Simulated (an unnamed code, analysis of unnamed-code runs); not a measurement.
# The complex Ca_Al-Bi_N in AlN (P6_3mc) at charge −1, part 2 of 2

One charge state (−1) of a complex in AlN (P6_3mc), run in a cell of 72 host atoms with 1 Ca put on a site of the host and 1 Bi put on a site of the host.

unnamed code; plane-wave PAW DFT, PBE; relaxation and single points of a defect supercell at fixed charge in a uniform background.

So far: Starting point; Relaxation, PBE.

### Step 3. Single point

Level of this step: plane-wave PAW DFT, PBE; single point of a charged defect supercell on the structure relaxed with PBE; PAW set soft_1 (unnamed code).

The relaxed structure is kept and the sampling changed to a 2×2×2 shifted mesh. This run also reports how far each state near the gap is spread.

The sampling is now a 2×2×2 shifted mesh.

Contents of qm1.point/input.yaml:

```yaml
crystal:
  checkpoint: "../qm1.relax_smeared.run"
  host: checkpoint
total_charge: -1
basis:
  ecutwfc: 420
  xc_grid: 2
hamiltonian:
  xc: pbe
  pseudopotentials: { kind: paw, paw: { folder: soft_1 } }
kpoints:
  mp_grid: { grid: [2, 2, 2], shift: [0.5, 0.5, 0.5] }
scf:
  occupations: { method: fermi_dirac, width: 0.01 }
  max_iter: 80
output:
  forces: true
  eigenvalues: true
  charged_corrections:
    epsilon: [4.49, 4.49, 4.72]
    static_epsilon: [8.15, 8.15, 9.65]
    defect_position: [0.333333, 0.5, 0.47]
  eigenstates: { localisation: true }
  populations: true
  band_densities: [{ bands: [v1, v1] }, { bands: [c1, c1] }]
  write_density: true
  write_potential: true
  volumetric_format: npy
checkpoint:
  read: "../qm1.relax_smeared.run"
  write: "../qm1.point.run"
  compress: false
  write_wavefunctions: false
  write_every: 100000
```

The run is started by

```console
dft run input.yaml --threads 4 --pin off --max-ram 7536MiB --backend cpu --events-out ev --progress --plain --runs-dir out
```

Numbers of over 12 decimals in the logs are rounded to 6 here.

Output:

```text
[...]
Warning: the atoms were moved onto the symmetric positions of the space group found under crystal.symmetry.tolerance 1.0e-5 (fractional; [...]
Warning: crystal.symmetry: narrowed to the stabiliser of the k-point mesh — unitary ops 2 → 1; [...]
Warning: checkpoint.read: the run can stay near the saved state's solution: 18 site(s) moved relative to the saved geometry (max |Δs| = 2.461e-6 fractional); [...]
crystal.checkpoint: the structure is that of <dir>, a `relax` run, at its step 11: its result, under pbe at a charge of -1 e; 72 atoms read, 0 with a starting moment; crystal.structure_sha256 for this input is
[...]
Crystal: 72 atoms, lattice volume = 766.132 Å³
Basis set: ecut = 420 eV, 14913 PW (Γ), exchange–correlation on 128×128×144 points (8 copies of the dense FFT grid, shifted against one another)
Bands: 225, of which v1, the nominal top of the filled ones, is band 153 counted from 1 (152 counted from 0)
Symmetry: 1 space group operations
k-points: 4 of 8 (time reversal used)
[...]
SCF iter   8: F=-46545.403829 eV  HF=-46545.403829 eV  |F-HF|=3.76e-8  |Δ(HF+E_count)|=   6.07e-8  Δρ=2.60e-6  dr2=5.20e-8  ethr=3.27e-11  ⟨swp⟩=12.0  Hψ=5255  notcnv=0
SCF 1 converged in 8 iterations: F = -46545.403829 eV  dr2 = 5.20e-8
[...]
SCF converged after 8 iterations
Free energy (F): -46545.403829 eV
[...]
Internal energy: -46545.403829 eV  (E = F + TS)
E sigma→0 (E₀):  -46545.403829 eV
Fermi energy:    10.966693 eV
[...]
--- Forces (eV/Å), atoms counted from 1 ---
  atom   1  Al    -0.02071843     0.02218145     0.09498587
  atom   2  Al    -0.03811638    -0.04798402     0.07695278
  [... 6 atoms left out ...]
  atom   9  Al     0.01359011     0.00651317     0.02883632
  atom  10  Al    -0.06328986    -0.00539729     0.07931972
  atom  11  Bi     0.00975585    -0.00372201    -0.18081279
  [... 1 atom left out ...]
  atom  13  Al    -0.02077435    -0.01297927     0.05130460
  [... 20 atoms left out ...]
  atom  34  Ca     0.11969462     0.06878527     0.23748797
  atom  35  N     -0.21416480     0.03481092    -0.07820627
  [... 4 atoms left out ...]
  atom  40  N     -0.01052579    -0.00431959    -0.34480393
  [... 1 atom left out ...]
  atom  42  Al    -0.03423709    -0.02198430     0.03528293
  atom  43  N     -0.07024203    -0.19808541    -0.07575456
  [... 29 atoms left out ...]
  max |Σ_I F_I| component: 7.21e-5 eV/Å
[...]
F Makov-Payne    = n/a  (the rows are of the electrons' constant alone; dft place-levels tells what screens the charge)
[...]
--- Band table (eV) ---
[...]
[... further k-points left out ...]
--- Löwdin populations: 72 sites ---
  site symbol       q [e]
     0     Al      1.9233
     1     Al      2.1505
  [... 6 atoms left out ...]
     8     Al      2.0679
     9     Al      2.1511
    10     Bi     15.4396
  [... 1 atom left out ...]
    12     Al      1.9666
  [... 20 atoms left out ...]
    33     Ca      8.1455
    34      N      6.1472
  [... 4 atoms left out ...]
    39      N      6.0975
  [... 1 atom left out ...]
    41     Al      1.9511
    42      N      6.1476
  [... 29 atoms left out ...]
  spilling = 0.008791 (of n_electrons = 306.000000)
--- Band densities, each state counted as filled ---
  window                                       electrons  max residual (eV)  cut levels
  bands: [v1, v1]                               2.000000             2.6e-9           0
  bands: [c1, c1]                               2.000000             1.1e-4           0
```

Wall time 46 s (4 threads of Arm Neoverse V2, shared host); peak memory 3.2 GiB.

In the SCF lines HF is the Harris–Foulkes energy and dr2 the Hartree energy of the density residual, in eV; the loop may stop once dr2 is under the threshold and the program's other checks hold. Hψ counts applications of the Hamiltonian.

Under PBE at a 2×2×2 shifted mesh the largest force component on this structure is 0.34 eV/Å, so it isn't at rest in these settings.

From eigenstates.tsv, first k-point; energies on the run's zero. The participation number counts the atoms that a state is spread over, of 72; bands count from 0.

| spin | band | energy (eV) | occupation | participation | largest share on | share |
| --- | --- | --- | --- | --- | --- | --- |
| both | 147 | 7.412 | 2.00 | 10.7 | N40 | 0.26 |
| both | 148 | 7.700 | 2.00 | 8.5 | N35 | 0.25 |
| both | 149 | 8.009 | 2.00 | 7.2 | N43 | 0.28 |
| both | 150 | 9.050 | 2.00 | 7.9 | Bi11 | 0.30 |
| both | 151 | 9.226 | 2.00 | 6.8 | Bi11 | 0.33 |
| both | 152 | 9.547 | 2.00 | 5.9 | Bi11 | 0.36 |
| both | 153 | 12.416 | 0.00 | 35.7 | Al10 | 0.07 |
| both | 154 | 12.533 | 0.00 | 39.0 | Ca34 | 0.10 |
| both | 155 | 12.607 | 0.00 | 47.4 | Al29 | 0.05 |
| both | 156 | 12.777 | 0.00 | 43.4 | Ca34 | 0.07 |
| both | 157 | 12.823 | 0.00 | 58.2 | Ca34 | 0.05 |

Under PBE at the first k-point of a 2×2×2 shifted mesh, the highest filled state is spread over 6 of 72 atoms, and the lowest empty one, 2.87 eV above it, is spread over 36 of 72 atoms.

Valence electrons by atom (Löwdin), nearest atoms first, with the excess over far atoms of the same element, which can also hold differences between inequivalent host sites (the log counts sites from 0):

| atom | distance from the centre (Å) | electrons | excess |
| --- | --- | --- | --- |
| Bi11 | 0.60 | 15.440 | - |
| Ca34 | 2.03 | 8.146 | - |
| Al10 | 2.61 | 2.151 | 0.223 |
| Al2 | 2.62 | 2.150 | 0.222 |
| N43 | 2.76 | 6.148 | 0.122 |
| N35 | 2.77 | 6.147 | 0.121 |
| Al13 | 2.96 | 1.967 | 0.039 |
| Al9 | 3.01 | 2.068 | 0.140 |

Smooth density of the highest filled band in the ab plane at fractional z = 0.470, through the centre, with atoms of N and Bi and Al within 0.45 Å of it.

Ten steps, logarithmic in the rise over the least value, from '0' (0.00 Å⁻³) to '9' (0.19 Å⁻³), each cell a mean:
```
00011110000000012332232100
00000111000000135543000000
00001221000000146642000000
00012331000012245430000000
00012321100135752000001000
00001332000146763000012100
00012320111025543000011000
00011101234322332000000000
00011333467653132000000000
11025554688875232100000000
31367754689974243101012102
43688744689963453232134335
35788666789744764554356476
36888555787536756654456575
46888535765246546533343552
46788655542133134322212211
46787643320110122100001101
25666421100000000000001111
22333100000000000000001244
41011222100001121000001576
31012442000012221000012576
21011210000001120001256433
00002321000002210001366400
00012210000011100112354200
```
Columns run along a (9.4 Å), rows up along b (9.4 Å). Atoms in or near the plane, at fractional coordinates: N at (0.22, 0.10), Bi at (0.28, 0.47), Al at (0.10, 0.88), N at (0.22, 0.78), Al at (0.44, 0.22), N at (0.55, 0.11), N at (0.58, 0.43), Al at (0.44, 0.89), N at (0.58, 0.82), Al at (0.78, 0.22), N at (0.90, 0.12), Al at (0.79, 0.54), N at (0.90, 0.44), Al at (0.79, 0.91) and more.

Smooth density of the lowest empty band in the ab plane at fractional z = 0.470, through the centre, with atoms of N and Bi and Al within 0.45 Å of it.

Ten steps, logarithmic in the rise over the least value, from '_' (0.000 Å⁻³) to '@' (0.062 Å⁻³), each cell a mean:
```
##**--..--::......::::::________________....==######
++==::__..::..__..::::..__________________::++******
--::____::--::__..::::..__..::::::::......--====----
--......--++++::..--::....::--==--::..::::--==**##**
--==--::**%%##--..::::::..::====--::::----==##@@@@**
++**==--%%@@##--..::::..__..----::::::::::++%%@@%%==
####++--####++..__....______..::::::....::++####==++
%%##++::====::____..________..::....____::======**##
%%##++..::::..____________..::........::----++##%%%%
##++::..........______....::::::::....::::--++######
--::......::................::::..........::==++++==
--::....::..............______..::..........--****++
==::..........::......______::----::..__::==##@@@@**
::__________......________..--==--..__..--**%%@@##++
________..........________::====::____..::==++++==..
______....::....__________::--::..__........::::..__
____..::::::..____........::::........::::------::__
........::::..____..::..............::::----==--....
--::....::::::....::::..____..::::::::::------::--==
--..__..--++++--::::::......--++==::::::------++##**
::==--::++%%##==::----::::==++**++::::--::::**%%@@**
****++--%%@@##--..--------++++++--..::::..++%%@@##==
####++--##%%++....::------====--......__::++##**==**
%%##==::++++::__..::::::::....__________::==--==##%%
```
Columns run along a (9.4 Å), rows up along b (9.4 Å). Atoms in or near the plane, at fractional coordinates: N at (0.22, 0.10), Bi at (0.28, 0.47), Al at (0.10, 0.88), N at (0.22, 0.78), Al at (0.44, 0.22), N at (0.55, 0.11), N at (0.58, 0.43), Al at (0.44, 0.89), N at (0.58, 0.82), Al at (0.78, 0.22), N at (0.90, 0.12), Al at (0.79, 0.54), N at (0.90, 0.44), Al at (0.79, 0.91) and more.

Valence density in the ab plane at fractional z = 0.470, through the centre, with atoms of N and Bi and Al within 0.45 Å of it. It is the smooth field of the valence electrons, not physical close to the nuclei.

Values in e/Å³, 13 rows by 16 columns, each cell a mean:
```
0.2 0.2 0.3 0.3 0.2 0.1 0.2 0.2 0.3 0.3 0.3 0.2 0.2 0.2 0.2 0.2
0.3 0.1 0.2 0.7 0.9 0.5 0.1 0.1 0.6 1.3 1.1 0.4 0.1 0.3 0.7 0.7
0.3 0.2 1.1 2.8 1.9 0.5 0.2 0.4 1.3 2.0 0.9 0.3 0.4 1.5 2.8 1.3
0.1 0.3 1.3 1.7 0.6 0.2 0.1 0.3 0.6 0.6 0.3 0.2 0.5 1.8 1.6 0.4
0.1 0.2 0.4 0.3 0.2 0.2 0.2 0.2 0.5 0.8 0.3 0.2 0.3 0.5 0.3 0.1
0.3 0.1 0.2 0.5 1.1 1.4 0.6 0.3 0.6 0.6 0.3 0.2 0.1 0.1 0.4 0.4
0.5 0.2 0.5 1.8 4.7 3.2 0.7 0.2 0.4 1.2 1.1 0.4 0.2 0.8 2.0 1.6
0.2 0.2 0.6 2.3 3.0 1.1 0.2 0.3 1.2 2.1 0.9 0.3 0.4 1.6 2.5 0.9
0.1 0.2 0.5 0.6 0.4 0.2 0.1 0.4 0.8 0.6 0.2 0.1 0.3 0.7 0.5 0.2
0.2 0.2 0.3 0.3 0.2 0.2 0.1 0.1 0.2 0.3 0.2 0.2 0.1 0.2 0.2 0.3
0.5 0.1 0.3 0.9 1.0 0.5 0.1 0.2 0.9 1.5 0.8 0.3 0.1 0.6 1.5 1.4
0.3 0.3 1.2 2.9 1.8 0.4 0.2 0.7 2.6 2.5 0.7 0.2 0.3 1.6 2.8 1.3
0.1 0.3 1.2 1.5 0.5 0.1 0.2 0.7 1.3 0.6 0.2 0.1 0.4 0.9 0.8 0.3
```
Columns run along a (9.4 Å), rows up along b (9.4 Å). Atoms in or near the plane, at fractional coordinates: N at (0.22, 0.10), Bi at (0.28, 0.47), Al at (0.10, 0.88), N at (0.22, 0.78), Al at (0.44, 0.22), N at (0.55, 0.11), N at (0.58, 0.43), Al at (0.44, 0.89), N at (0.58, 0.82), Al at (0.78, 0.22), N at (0.90, 0.12), Al at (0.79, 0.54), N at (0.90, 0.44), Al at (0.79, 0.91) and more.

From the caveats of place-levels on the PBE run of this state at a 2×2×2 shifted mesh, each cut to its opening words:

- charge −1: it parts from the run at its places by a charge that spreads by about 1.9 Å along one vector (1.4 Å or more is wide), by its potential at epsilon [4.49, 4.49, [...]
- charge −1: the far atoms show a dipole or second moment of the defect's charge, for which the correction takes or leaves out 0.132 eV: further moments aren't read, and [...]
- charge −1: its sublattices stand up to 0.0166 Å off the host's, which by the two runs' forces adds about -0.02 eV to its energy against the host's, and moves the band [...]

### Step 4. What came out

- charge: −1
- total moment: none, the run has no spin polarisation
- energy gained in the first finished relaxation of this state as set up: 24.90 eV, from the randomly displaced start
- largest displacement from the ideal sites: 1.09 Å
- atoms nearest to the centre: Bi 0.60, Ca 2.03, Al 2.61, Al 2.62, N 2.76, N 2.77 Å
- highest filled state at the first k-point: spread over 6 of 72 atoms
- lowest empty state at the first k-point: 2.87 eV above it, spread over 36 of 72 atoms

In words: At charge −1 the cell relaxes by 24.90 eV from its start (a figure that depends in part on that start) in its first finished relaxation; after the last one (PBE) atoms stand up to 1.09 Å from the ideal sites; at the first k-point the highest filled state is spread over 6 of 72 atoms and the lowest empty one lies 2.87 eV above it. place-levels (PBE) holds charge −1 at 0 μB, and puts (0/−1) at 2.43 eV above the valence top, with a gap of 4.02 eV. The energy fell by 24.898 eV from the randomly displaced start; against the sites as typed, Ca34 ends farthest off, by 1.09 Å, once the mean shift is taken out. Against a neutral run at the same places, place-levels reads the difference in charge as wide (1.85 Å where it is widest against the cell, wide from 1.41 Å); the carrier so read can be that of either run. Keep in mind: PBE makes the gap too small and tends to spread out bound carriers; spin–orbit coupling, which can matter with heavy atoms, is left out; force components of up to 0.34 eV/Å remain in a run at the final settings.

[Logs are printed without paths, hosts, clocks, repeated set-up lines and the standing remarks that a program may print on its own settings, such as how far it seeks lower states.]

[Hosts, paths, dates, database ids (printed as entryN), source tags and the programs' standing remarks are cut or masked in the printed files.]

[A defect's name tells the site on which it was built; relaxed atoms can leave that site.]

[For some hosts the program warned that the k-mesh of the response run may be too coarse for force constants and the static dielectric constant; such warnings are not shown here.]
